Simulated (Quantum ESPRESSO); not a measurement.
# LiH (Fm-3m): functionals and potentials for phonons, part 2 of 4

Aim: how far do the phonons of LiH (Fm-3m) hang on the functional and the potentials?

Quantum ESPRESSO 7.5; DFT LDA, scalar-relativistic, plane waves, PseudoDojo norm-conserving pseudopotentials.

So far. Step 2 (A probe with smearing): A gap of 2.7 eV opens on this mesh, so the crystal is taken as an insulator; the start stands at -4.1 GPa. Step 4 (Self-consistent run for the response): The cell stands at -0.041 GPa, close enough for phonons.

The database entry behind the starting cell differs from later determinations by our own check (the deuteride, about 0.2 % short), so it need not match the best structure at ambient conditions.

**5. Zone-centre response**

At q = 0 one unit cell holds all displacements; symmetry groups them into irreducible representations that are solved one by one. The response to a field gives ε∞ and the Born charges, which polar modes need.

The input, ph.in:

```
phonons
&inputph
   prefix = 'x'
   outdir = './tmp'
   fildyn = 'g.dyn'
   tr2_ph = 1.0d-18
   epsil = .true.
/
0.000000000000 0.000000000000 0.000000000000
```

Launch:

```bash
> OMP_NUM_THREADS=1 mpirun -n 4 ph.x -nk 4 -in ph.in > ph.out
```

The program printed:

```text
[banners, grids, parts of the stress and lines that vanish by symmetry left out]
[banner, memory and clock lines left out]
Program PHONON v.7.5

     ./tmp/x.save/

     IMPORTANT: XC functional enforced from input :
     Exchange-correlation= PW
                           (   1   4   0   0   0   0   0)
     Any further DFT definition will be discarded
     Please, verify this is what you really want

     G-vector sticks info

     Reading collected, re-writing distributed wavefunctions in ./tmp/

     Number and degeneracy of irreps per q-point
       N         xq(1)         xq(2)         xq(3)   N irreps
       1   0.000000000   0.000000000   0.000000000       2
        3   3

     Calculation of q =    0.0000000   0.0000000   0.0000000

     phonons

     bravais-lattice index     =            0
     lattice parameter (alat)  =       5.2242  a.u.
     unit-cell volume          =     100.8183 (a.u.)^3
     number of atoms/cell      =            2
     number of atomic types    =            2
     kinetic-energy cut-off    =      74.0000  Ry
     charge density cut-off    =     296.0000  Ry
     convergence threshold     =      1.0E-18
     beta                      =       0.7000
     number of iterations used =            4
     Exchange-correlation= PW
                           (   1   4   0   0   0   0   0)

     celldm(1)=    5.22418  celldm(2)=    0.00000  celldm(3)=    0.00000
     celldm(4)=    0.00000  celldm(5)=    0.00000  celldm(6)=    0.00000

     crystal axes: (cart. coord. in units of alat)
               a(1) = (  0.0000  0.7071  0.7071 )
               a(2) = (  0.7071  0.0000  0.7071 )
               a(3) = (  0.7071  0.7071  0.0000 )

     reciprocal axes: (cart. coord. in units 2 pi/alat)
               b(1) = ( -0.7071  0.7071  0.7071 )
               b(2) = (  0.7071 -0.7071  0.7071 )
               b(3) = (  0.7071  0.7071 -0.7071 )

     Atoms inside the unit cell:

     Cartesian axes

     site n.  atom      mass           positions (alat units)
        1  Li      6.9400   tau(    1) = (    0.00000    0.00000    0.00000  )
        2  H       1.0080   tau(    2) = (    0.70711    0.70711    0.70711  )

     Computing dynamical matrix for
                    q = (   0.0000000   0.0000000   0.0000000 )

     49 Sym.Ops. (with q -> -q+G )

     G cutoff =  204.6295  (   8657 G-vectors)     FFT grid: ( 30, 30, 30)
     number of k points=    29
                       cart. coord. in units 2pi/alat
        k(    1) = (   0.0000000   0.0000000   0.0000000), wk =   0.0039062
        k(    2) = (   0.0883883   0.0883883  -0.0883883), wk =   0.0312500
        k(    3) = (   0.1767767   0.1767767  -0.1767767), wk =   0.0312500
        [... further k-points left out ...]

     PseudoPot. # 1 for Li read from file:
     ./pseudo/Li.upf
     Pseudo is Norm-conserving, Zval =  3.0
     Using radial grid of 1944 points,  4 beta functions with:
                l(1) =   0
                l(2) =   0
                l(3) =   1
                l(4) =   1

     PseudoPot. # 2 for H  read from file:
     ./pseudo/H.upf
     Pseudo is Norm-conserving, Zval =  1.0
     Using radial grid of 1180 points,  3 beta functions with:
                l(1) =   0
                l(2) =   0
                l(3) =   1

     Mode symmetry, O_h (m-3m)  point group:

     Electric field:
     Dielectric constant
     Born effective charges as d Force / d E

     Atomic displacements:
     There are    2 irreducible representations

     Representation     1      3 modes -  To be done

     Representation     2      3 modes -  To be done

     Alpha used in Ewald sum =   2.8000

     Electric Fields Calculation

      iter #   1   av.it.:   4.5
      thresh= 1.000E-02 alpha_mix =  0.700 |ddv_scf|^2 =  2.653E-08

      iter #   2   av.it.:   7.3
      thresh= 1.629E-05 alpha_mix =  0.700 |ddv_scf|^2 =  1.263E-09

      iter #   3   av.it.:   7.4
      thresh= 3.553E-06 alpha_mix =  0.700 |ddv_scf|^2 =  9.357E-12

      iter #   4   av.it.:   7.4
      thresh= 3.059E-07 alpha_mix =  0.700 |ddv_scf|^2 =  1.887E-14

      iter #   5   av.it.:   7.9
      thresh= 1.374E-08 alpha_mix =  0.700 |ddv_scf|^2 =  2.558E-17

      iter #   6   av.it.:   7.8
      thresh= 5.058E-10 alpha_mix =  0.700 |ddv_scf|^2 =  3.871E-19

     End of electric fields calculation

          Dielectric constant in cartesian axis

          (       5.195883145       0.000000000       0.000000000 )
          (       0.000000000       5.195883145       0.000000000 )
          (       0.000000000       0.000000000       5.195883145 )

          Effective charges (d Force / dE) in cartesian axis without acoustic sum rule applied (asr)

           atom    1  Li    Mean Z*:        1.03568
      Ex  (        1.03568       -0.00000        0.00000 )
      Ey  (       -0.00000        1.03568        0.00000 )
      Ez  (        0.00000        0.00000        1.03568 )
           atom    2  H     Mean Z*:       -1.04531
      Ex  (       -1.04531       -0.00000        0.00000 )
      Ey  (       -0.00000       -1.04531       -0.00000 )
      Ez  (        0.00000        0.00000       -1.04531 )

          Effective charges Sum: Mean:       -0.00963
             -0.00963       -0.00000        0.00000
             -0.00000       -0.00963        0.00000
              0.00000        0.00000       -0.00963

          Effective charges (d Force / dE) in cartesian axis with asr applied:
           atom    1  Li    Mean Z*:        1.04050
      E*x (        1.04050        0.00000        0.00000 )
      E*y (        0.00000        1.04050        0.00000 )
      E*z (       -0.00000       -0.00000        1.04050 )
           atom    2  H     Mean Z*:       -1.04050
      E*x (       -1.04050       -0.00000       -0.00000 )
      E*y (       -0.00000       -1.04050       -0.00000 )
      E*z (        0.00000        0.00000       -1.04050 )

     Representation #   1 modes #   1   2   3

     Self-consistent Calculation

      iter #   1   av.it.:   4.0
      thresh= 1.000E-02 alpha_mix =  0.700 |ddv_scf|^2 =  7.720E-09

      iter #   2   av.it.:   7.8
      thresh= 8.786E-06 alpha_mix =  0.700 |ddv_scf|^2 =  3.168E-10

      iter #   3   av.it.:   7.8
      thresh= 1.780E-06 alpha_mix =  0.700 |ddv_scf|^2 =  6.418E-13

      iter #   4   av.it.:   8.0
      thresh= 8.011E-08 alpha_mix =  0.700 |ddv_scf|^2 =  3.374E-15

      iter #   5   av.it.:   7.8
      thresh= 5.809E-09 alpha_mix =  0.700 |ddv_scf|^2 =  2.070E-17

      iter #   6   av.it.:   7.8
      thresh= 4.550E-10 alpha_mix =  0.700 |ddv_scf|^2 =  2.191E-19

     End of self-consistent calculation

     Convergence has been achieved

     Representation #   2 modes #   4   5   6

     Self-consistent Calculation

      iter #   1   av.it.:   5.4
      thresh= 1.000E-02 alpha_mix =  0.700 |ddv_scf|^2 =  3.176E-07

      iter #   2   av.it.:   8.1
      thresh= 5.636E-05 alpha_mix =  0.700 |ddv_scf|^2 =  1.215E-08

      iter #   3   av.it.:   8.3
      thresh= 1.102E-05 alpha_mix =  0.700 |ddv_scf|^2 =  1.707E-11

      iter #   4   av.it.:   7.9
      thresh= 4.132E-07 alpha_mix =  0.700 |ddv_scf|^2 =  8.238E-14

      iter #   5   av.it.:   8.0
      thresh= 2.870E-08 alpha_mix =  0.700 |ddv_scf|^2 =  9.334E-16

      iter #   6   av.it.:   8.1
      thresh= 3.055E-09 alpha_mix =  0.700 |ddv_scf|^2 =  2.404E-18

      iter #   7   av.it.:   7.6
      thresh= 1.551E-10 alpha_mix =  0.700 |ddv_scf|^2 =  3.472E-22

     End of self-consistent calculation

     Convergence has been achieved

     Number of q in the star =    1
     List of q in the star:
          1   0.000000000   0.000000000   0.000000000

          Dielectric constant in cartesian axis

          (       5.195883145       0.000000000       0.000000000 )
          (       0.000000000       5.195883145       0.000000000 )
          (       0.000000000       0.000000000       5.195883145 )

          Effective charges (d Force / dE) in cartesian axis without acoustic sum rule applied (asr)

           atom    1  Li    Mean Z*:        1.03568
      Ex  (        1.03568       -0.00000        0.00000 )
      Ey  (       -0.00000        1.03568        0.00000 )
      Ez  (        0.00000        0.00000        1.03568 )
           atom    2  H     Mean Z*:       -1.04531
      Ex  (       -1.04531       -0.00000        0.00000 )
      Ey  (       -0.00000       -1.04531       -0.00000 )
      Ez  (        0.00000        0.00000       -1.04531 )

          Effective charges Sum: Mean:       -0.00963
             -0.00963       -0.00000        0.00000
             -0.00000       -0.00963        0.00000
              0.00000        0.00000       -0.00963

          Effective charges (d Force / dE) in cartesian axis with asr applied:
           atom    1  Li    Mean Z*:        1.04050
      E*x (        1.04050        0.00000        0.00000 )
      E*y (        0.00000        1.04050        0.00000 )
      E*z (       -0.00000       -0.00000        1.04050 )
           atom    2  H     Mean Z*:       -1.04050
      E*x (       -1.04050       -0.00000       -0.00000 )
      E*y (       -0.00000       -1.04050       -0.00000 )
      E*z (        0.00000        0.00000       -1.04050 )

     Diagonalizing the dynamical matrix

     q = (    0.000000000   0.000000000   0.000000000 )

 **************************************************************************
     freq (    1) =       0.027237 [THz] =       0.908526 [cm-1]
     freq (    2) =       0.027237 [THz] =       0.908526 [cm-1]
     freq (    3) =       0.027237 [THz] =       0.908526 [cm-1]
     freq (    4) =      19.367512 [THz] =     646.030674 [cm-1]
     freq (    5) =      19.367512 [THz] =     646.030674 [cm-1]
     freq (    6) =      19.367512 [THz] =     646.030674 [cm-1]
 **************************************************************************

     Mode symmetry, O_h (m-3m)  point group:

     freq (   1-   3) =          0.9  [cm-1]   --> T_1u G_15  G_4- I
     freq (   4-   6) =        646.0  [cm-1]   --> T_1u G_15  G_4- I
```

Elapsed: 11 s, on 4 MPI ranks of Intel Xeon at 2.70GHz, shared host; 44 s of CPU time.

This step gave:

```
miss of the charge sum rule                                       : 0.009630 e
largest acoustic frequency at the zone centre before the sum rule : 0.91 cm⁻¹
highest optical zone-centre mode (no LO-TO term)                  : 646.0 cm⁻¹
lowest optical zone-centre mode                                   : 646.0 cm⁻¹
mean high-frequency dielectric constant                           : 5.196
largest Born charge in size (third of the trace)                  : 1.045 e
```

Born charge (rows field, columns displacement), before the sum rule (e), principal values of the symmetric part by kind of site:

```csv
atom,atoms with these values,low,middle,high,mean
Li1,1,1.04,1.04,1.04,1.04
H2,1,-1.05,-1.05,-1.05,-1.05
```

In full for Li1:

```
1.04 0.00 0.00
0.00 1.04 0.00
0.00 0.00 1.04
```

High-frequency dielectric tensor:

```
5.20 0.00 0.00
0.00 5.20 0.00
0.00 0.00 5.20
```

The acoustic modes at Γ come out as far as 0.9 cm⁻¹ from zero, where they should vanish, a small numerical error; the Born charges miss their sum rule by 0.0096 e, which is good.

**6. Zone-centre analysis**

A rigid shift of the crystal must cost nothing, but grids and finite bases break this; the acoustic sum rule is imposed before the matrix is diagonalised again. With Born charges the intensities follow, and the static dielectric tensor.

The input, dynmat.in:

```
&input
   fildyn = 'g.dyn'
   asr = 'simple'
   fileig = 'dynmat.eig'
   lperm = .true.
/
```

Launch:

```bash
> dynmat.x -in dynmat.in > dynmat.out
```

The program printed:

```text
[banner, memory and clock lines left out]
Program DYNMAT v.7.5

     Reading Dynamical Matrix from file g.dyn
     ...Force constants read
     ...epsilon and Z* read
     A direction for q was not specified:TO-LO splitting will be absent

     Polarizability (A^3 units)
     multiply by 0.416905 for Clausius-Mossotti correction
         4.988344    0.000000    0.000000
         0.000000    4.988344    0.000000
         0.000000    0.000000    4.988344

     IR activities are in (D/A)^2/amu units

# mode   [cm-1]    [THz]      IR
    1     -0.00   -0.0000    0.0000
    2     -0.00   -0.0000    0.0000
    3      0.00    0.0000    0.0000
    4    646.04   19.3677   28.3784
    5    646.04   19.3677   28.3784
    6    646.04   19.3677   28.3784

Electronic dielectric permittivity tensor (relative, adimensional)
         5.195883    0.000000    0.000000
         0.000000    5.195883    0.000000
         0.000000    0.000000    5.195883

 ... with zone-center polar mode contributions
        14.902862   -0.000000   -0.000000
        -0.000000   14.902862    0.000000
        -0.000000    0.000000   14.902862
```

It took 0.76 s on 1 thread.

This step gave:

```
mean static dielectric constant : 14.90
```

Unit eigenvectors of the mass-weighted matrix after the sum rule; no LO-TO term. The modes at Γ (shares of kinetic energy by element, %):

```csv
mode,frequency (cm⁻¹),symmetry,Li %,H %
1,0.0,acoustic,87,13
2,0.0,acoustic,87,13
3,0.0,acoustic,87,13
4,646.0,T1u,13,87
5,646.0,T1u,13,87
6,646.0,T1u,13,87
```

Displacements in mode 6 (646.0 cm⁻¹), the largest set to 1:
```
Li1  0.00  0.00 -0.15
H2   0.00  0.00  1.00
```

Degenerate modes summed, no LO-TO term. Lines of the infrared spectrum (strongest = 100):

```csv
position (cm⁻¹),lines merged,label,"IR intensity, relative"
646,3,T1u,100
```

Static dielectric tensor (ions relaxed, fixed cell):

```
14.90  0.00  0.00
 0.00 14.90  0.00
 0.00  0.00 14.90
```

The rule moves no optical mode by more than 0.1 cm⁻¹.

**7. Modes along a direction of q (1 0 0)**

A longitudinal polar mode sets up a macroscopic field that stiffens it; the term hangs on the direction from which q goes to zero.

The input, dynmat.in:

```
&input
   fildyn = 'g.dyn'
   asr = 'simple'
   fileig = 'dynmat.eig'
   q(1) = 1.0
   q(2) = 0.0
   q(3) = 0.0
/
```

Launch:

```bash
> dynmat.x -in dynmat.in > dynmat.out
```

The program printed:

```text
[banner, memory and clock lines left out]
Program DYNMAT v.7.5

     Reading Dynamical Matrix from file g.dyn
     ...Force constants read
     ...epsilon and Z* read

     Polarizability (A^3 units)
     multiply by 0.416905 for Clausius-Mossotti correction
         4.988344    0.000000    0.000000
         0.000000    4.988344    0.000000
         0.000000    0.000000    4.988344

     IR activities are in (D/A)^2/amu units

# mode   [cm-1]    [THz]      IR
    1     -0.00   -0.0000    0.0000
    2     -0.00   -0.0000    0.0000
    3      0.00    0.0000    0.0000
    4    646.04   19.3677   28.3784
    5    646.04   19.3677   28.3784
    6   1094.11   32.8007   28.3784
```

Run time: 0.76 s. Hardware: 1 thread.

This step gave:

```
highest mode moved by the LO-TO term : 1094 cm⁻¹
```

Zone-centre frequencies as printed; negative means imaginary. Modes:

```csv
mode,frequency (cm⁻¹)
1,0
2,0
3,0
4,646
5,646
6,1094
```

The field moves one mode, from 646 to 1094 cm⁻¹; the others stay.

**8. Relaxing the cell and atoms, PBE, PseudoDojo NC**

Each level has its own equilibrium cell, and frequencies belong to that cell.

The potential files change with the level, under the same file names as before.

This step: DFT PBE, scalar-relativistic, plane waves, PseudoDojo norm-conserving pseudopotentials (Quantum ESPRESSO 7.5).

The input, relax.in:

```
&control
   calculation = 'vc-relax'
   prefix = 'x'
   outdir = './tmp'
   pseudo_dir = './pseudo'
   tprnfor = .true.
   tstress = .true.
   forc_conv_thr = 2.0d-05
   etot_conv_thr = 1.0d-07
   nstep = 40
/
&system
   ibrav = 0
   nat = 2
   ntyp = 2
   ecutwfc = 89
   occupations = 'fixed'
   nbnd = 4
/
&electrons
   conv_thr = 1.0d-11
   mixing_beta = 0.7
   electron_maxstep = 100
/
&ions
/
&cell
   press_conv_thr = 0.2
/
ATOMIC_SPECIES
 Li      6.9400  Li.upf
 H       1.0080  H.upf
CELL_PARAMETERS angstrom
     0.000000000    1.954808807    1.954808807
     1.954808807    0.000000000    1.954808807
     1.954808807    1.954808807    0.000000000
ATOMIC_POSITIONS crystal
 Li     0.000000000   0.000000000   0.000000000
 H      0.500000000   0.500000000   0.500000000
K_POINTS automatic
 8 8 8 0 0 0
```

Launch:

```bash
> OMP_NUM_THREADS=1 mpirun -n 4 pw.x -nk 4 -in relax.in > relax.out
```

The program printed:

```text
[banners, grids, parts of the stress and lines that vanish by symmetry left out]
[banner, memory and clock lines left out]
Program PWSCF v.7.5

[...]
kinetic-energy cutoff     =      89.0000  Ry
     charge density cutoff     =     356.0000  Ry
     scf convergence threshold =      1.0E-11
[...]
energy convergence thresh.=      1.0E-07
     force convergence thresh. =      2.0E-05
     press convergence thresh. =      2.0E-01
     Exchange-correlation= PBE
                           (   1   4   3   4   0   0   0)
[...]
48 Sym. Ops., with inversion, found
[...]
number of k points=    29
[...]
End of self-consistent calculation
[...]
highest occupied, lowest unoccupied level (ev):     1.0463    3.9749
!    total energy              =     -15.63526017 Ry
[...]
convergence has been achieved in   7 iterations
[...]
kinetic-energy cutoff     =      89.0000  Ry
     charge density cutoff     =     356.0000  Ry
     scf convergence threshold =      1.0E-13
[...]
press convergence thresh. =      2.0E-01
     Exchange-correlation= PBE
                           (   1   4   3   4   0   0   0)
[...]
48 Sym. Ops., with inversion, found
[...]
number of k points=    29
[...]
End of self-consistent calculation
[...]
highest occupied, lowest unoccupied level (ev):     0.6445    3.6321
!    total energy              =     -15.63601744 Ry
[...]
convergence has been achieved in   9 iterations
[...]
atom    1 type  1   force =     0.00000000    0.00000000   -0.00000000
     atom    2 type  2   force =    -0.00000000   -0.00000000    0.00000000
     Total force =     0.000000     Total SCF correction =     0.000000
[...]
total   stress  (Ry/bohr**3)                   (kbar)     P=       -0.00
[...]
XML data file, charge density, pseudopotentials, collected wavefunctions
```

The job ended after 7.4 s (4 MPI ranks; 28 s of CPU time).

Relaxation path:

```csv
step,energy less that of the first step (eV),largest force (eV/Å),pressure (GPa),volume (Å³)
1,0.0000,0.0000,3.03,14.94
2,-0.0039,0.0000,2.34,15.17
3,-0.0071,0.0000,1.61,15.43
4,-0.0098,0.0000,0.61,15.82
5,-0.0102,0.0000,0.03,16.07
6,-0.0102,0.0000,0.00,16.08
7,-0.0103,0.0000,0.00,16.08
```

```csv
"conventional cell, symmetrised",before,after,change
a (Å),3.910,4.007,+2.5 %
b (Å),3.910,4.007,+2.5 %
c (Å),3.910,4.007,+2.5 %
volume (Å³/atom),7.47,8.04,+7.7 %
```

Final coordinates:

```xyz
2
Lattice="0.0000 2.0035 2.0035 2.0035 0.0000 2.0035 2.0035 2.0035 0.0000" Properties=species:S:1:pos:R:3 pbc="T T T"
Li    0.0000    0.0000    0.0000
H     2.0035    2.0035    2.0035
```

Numbers from this step:

- volume per atom: 8.042 Å³
- pressure: 0 GPa
- gap on the k-mesh: 2.988 eV

The volume changes by +7.7 % from the cell with which this run began.

**9. Self-consistent run for the response, PBE, PseudoDojo NC**

The input, scf.in:

```
&control
   calculation = 'scf'
   prefix = 'x'
   outdir = './tmp'
   pseudo_dir = './pseudo'
   tprnfor = .true.
   tstress = .true.
/
&system
   ibrav = 0
   nat = 2
   ntyp = 2
   ecutwfc = 74.0
   occupations = 'fixed'
   nbnd = 4
/
&electrons
   conv_thr = 1.0d-12
   mixing_beta = 0.7
   electron_maxstep = 100
/
ATOMIC_SPECIES
 Li      6.9400  Li.upf
 H       1.0080  H.upf
CELL_PARAMETERS angstrom
     0.000000000    2.003478809    2.003478809
     2.003478809    0.000000000    2.003478809
     2.003478809    2.003478809    0.000000000
ATOMIC_POSITIONS crystal
 Li     0.000000000   0.000000000   0.000000000
 H      0.500000000   0.500000000   0.500000000
K_POINTS automatic
 8 8 8 0 0 0
```

Launch:

```bash
> OMP_NUM_THREADS=1 mpirun -n 4 pw.x -nk 4 -in scf.in > scf.out
```

The program printed:

```text
[banners, grids, parts of the stress and lines that vanish by symmetry left out]
[banner, memory and clock lines left out]
Program PWSCF v.7.5

[...]
kinetic-energy cutoff     =      74.0000  Ry
     charge density cutoff     =     296.0000  Ry
     scf convergence threshold =      1.0E-12
[...]
Exchange-correlation= PBE
                           (   1   4   3   4   0   0   0)
[...]
48 Sym. Ops., with inversion, found
[...]
number of k points=    29
[...]
End of self-consistent calculation
[...]
highest occupied, lowest unoccupied level (ev):     0.6446    3.6323
!    total energy              =     -15.63599434 Ry
[...]
convergence has been achieved in   8 iterations
[...]
atom    1 type  1   force =     0.00000000    0.00000000   -0.00000000
     atom    2 type  2   force =    -0.00000000   -0.00000000    0.00000000
     Total force =     0.000000     Total SCF correction =     0.000000
[...]
total   stress  (Ry/bohr**3)                   (kbar)     P=       -0.34
[...]
XML data file, charge density, pseudopotentials, collected wavefunctions
```

Run time: 2.2 s. Hardware: 4 MPI ranks; 7.5 s of CPU time.

This step gave:

```
pressure : -0.034 GPa
```

[end of part 2 of 4]

[Host names and launcher messages were left out of these logs when they were recorded.]

[Logs are printed without paths, hosts, clocks, repeated set-up lines and the standing remarks that a program may print on its own settings, such as how far it seeks lower states.]

[Hosts, paths, dates, database ids (printed as entryN), source tags and the programs' standing remarks are cut or masked in the printed files.]
